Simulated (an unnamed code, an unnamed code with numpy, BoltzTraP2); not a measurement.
# Carriers in MoSe2

How do electrons and holes move in MoSe2? Find the band edges, their curvature and the transport coefficients against doping.

Program: the unnamed code. Level of theory: DFT PBE, scalar-relativistic, plane waves, PAW. Results are calculated unless marked as measured.

**Measured values to reproduce.**

For MoSe2, 2H (commercial single crystal, 300 K), “Raman Scattering with infrared excitation resonant with MoSe2 indirect band gap” (2022, arxiv:2208.02505) gives, by FTIR transmission, Tauc procedure: band gap (indirect gap from Tauc analysis of absorbance) 1.16 ± 0.02 eV [Tauc extrapolation of absorbance; indirect phonon-assisted edge, differs from the PL …].

The database entry behind the starting cell has ideal inner coordinates that were not refined, so it need not match the best structure at ambient conditions.

**1. The starting structure**

The structure is hexagonal, space group P6_3/mmc (No. 194). The conventional cell has a = 3.288 Å, b = 3.288 Å, c = 12.900 Å, α = 90.00°, β = 90.00°, γ = 120.00°. Nearest to Mo lie 6 Se at 2.49 Å. Nearest to Se lie 3 Mo at 2.49 Å. Farther neighbours and most contacts between anions are not listed.

**2. A first look on a coarse mesh**

A coarse mesh with broad smearing shows cheaply whether there is a gap and how far the cell is from rest. The later settings follow from it.

input.yaml

```yaml
crystal:
  lattice:
    - [3.288, 0.0, 0.0]
    - [-1.644, 2.847492, 0.0]
    - [0.0, 0.0, 12.9]
  atoms:
    - { symbol: Mo, position: [0.333333, 0.666667, 0.25] }
    - { symbol: Mo, position: [0.666667, 0.333333, 0.75] }
    - { symbol: Se, position: [0.333333, 0.666667, 0.625] }
    - { symbol: Se, position: [0.666667, 0.333333, 0.125] }
    - { symbol: Se, position: [0.333333, 0.666667, 0.875] }
    - { symbol: Se, position: [0.666667, 0.333333, 0.375] }
kpoints:
  mp_grid: { grid: [6, 6, 2] }
hamiltonian:
  xc: pbe
scf:
  occupations: { method: gaussian, width: 0.05 }
output:
  forces: true
  stress: true
  eigenvalues: true
```

Run with:

```console
$ dft run input.yaml --threads 4 --pin off --max-ram 9216MiB --backend cpu --events-out ev --progress --plain --runs-dir out
```

The runs that follow: run at the given cell; bands over the whole zone; search between mesh points; locating the extrema; curvature at the band edges; boltzmann transport at constant relaxation time; the same bands in BoltzTraP2; transport again, with the gap or the interpolation changed.

**Question.** What will these runs give for the conduction-band minimum?

MoSe2 has an indirect gap of 0.81 eV at this level, from Γ to Γ–K at 0.55, with conductivity masses of 0.54 mₑ (from the curvature) for electrons and 0.95 mₑ for holes. At 1e20 cm⁻³ and 300 K the power factor over τ is larger for electrons, by a factor of 4.8; equal relaxation times are assumed, which favours heavy bands. At low doping and high temperature, carriers excited across this gap cut the Seebeck coefficient and raise the Lorenz number.

```
gap                                                      : 0.806 eV, indirect
valence-band maximum                                     : Γ
conduction-band minimum                                  : Γ–K at 0.55
electron masses (mₑ)                                     : 0.482, 0.495, 0.703
electron valleys                                         : 6
hole masses (mₑ)                                         : 0.811, 0.811, 1.47
Seebeck coefficient at 300 K, n-type 1e19 cm⁻³ (x, y, z) : -380, -380, -407 µV/K
Seebeck coefficient at 300 K, p-type 1e19 cm⁻³ (x, y, z) : 289, 289, 297 µV/K
```

Between 1e17 and 1e18 cm⁻³ the Seebeck coefficient of holes falls by 198 µV/K, the (k/e) ln 10 = 198 µV/K a decade of a non-degenerate gas. Semilocal functionals usually give gaps that are too small, and light masses that are too light along with them. Spin–orbit coupling is left out, which can shift and split bands of the heavier elements. The cell is held at the given size, where this functional leaves a pressure of 2.9 GPa; gaps, masses and elastic constants belong to that cell. If the crystal is layered, the relaxed spacing and all that follows from it lack the dispersion forces that bind the layers.

Calculation against experiment:

```
                 quantity  measured              PBE
band gap (least gap) (eV)      1.16  0.81 (-0.35 eV)
```

Measured values from arxiv:2208.02505 (2022).

How well it matches: The band gap is off by -0.35 eV: fair agreement. Local and semilocal functionals usually give gaps below the measured ones. An optical gap can lie under the band gap by the exciton's binding. Zero-point and thermal motion shift the measured gap.

Measured cost of this study's runs, whether or not they are used above (PBE, MoSe2, 6 atoms), all on 4 threads of Arm Neoverse V2, shared host:

| program | run | k-mesh | cutoff | dense mesh | runs | wall time |
| --- | --- | --- | --- | --- | --- | --- |
| unnamed code | SCF | 6×6×2 | 420 eV | – | 1 | 4.2 s |
| unnamed code | relaxation of atoms | 9×9×2 | 420 eV | – | 1 | 10 s |
| unnamed code | SCF, dense-mesh levels and bands, from a saved state | 9×9×2 | 420 eV | 18×18×4 | 1 | 9.7 s |
| unnamed code | SCF and states at listed k-points, from a saved state | 9×9×2 | 420 eV | – | 3 | 2.5 to 13 s each |
| BoltzTraP2 | BoltzTraP2 interpolation and integration | – | – | 18×18×4 | 1 | 4.8 s |

[Launcher and loader lines and one remark on files are left out of these logs.]

[Logs are printed without paths, hosts, clocks, repeated set-up lines and the standing remarks that a program may print on its own settings, such as how far it seeks lower states.]

[Hosts, paths, dates, database ids (printed as entryN), source tags and the programs' standing remarks are cut or masked in the printed files.]
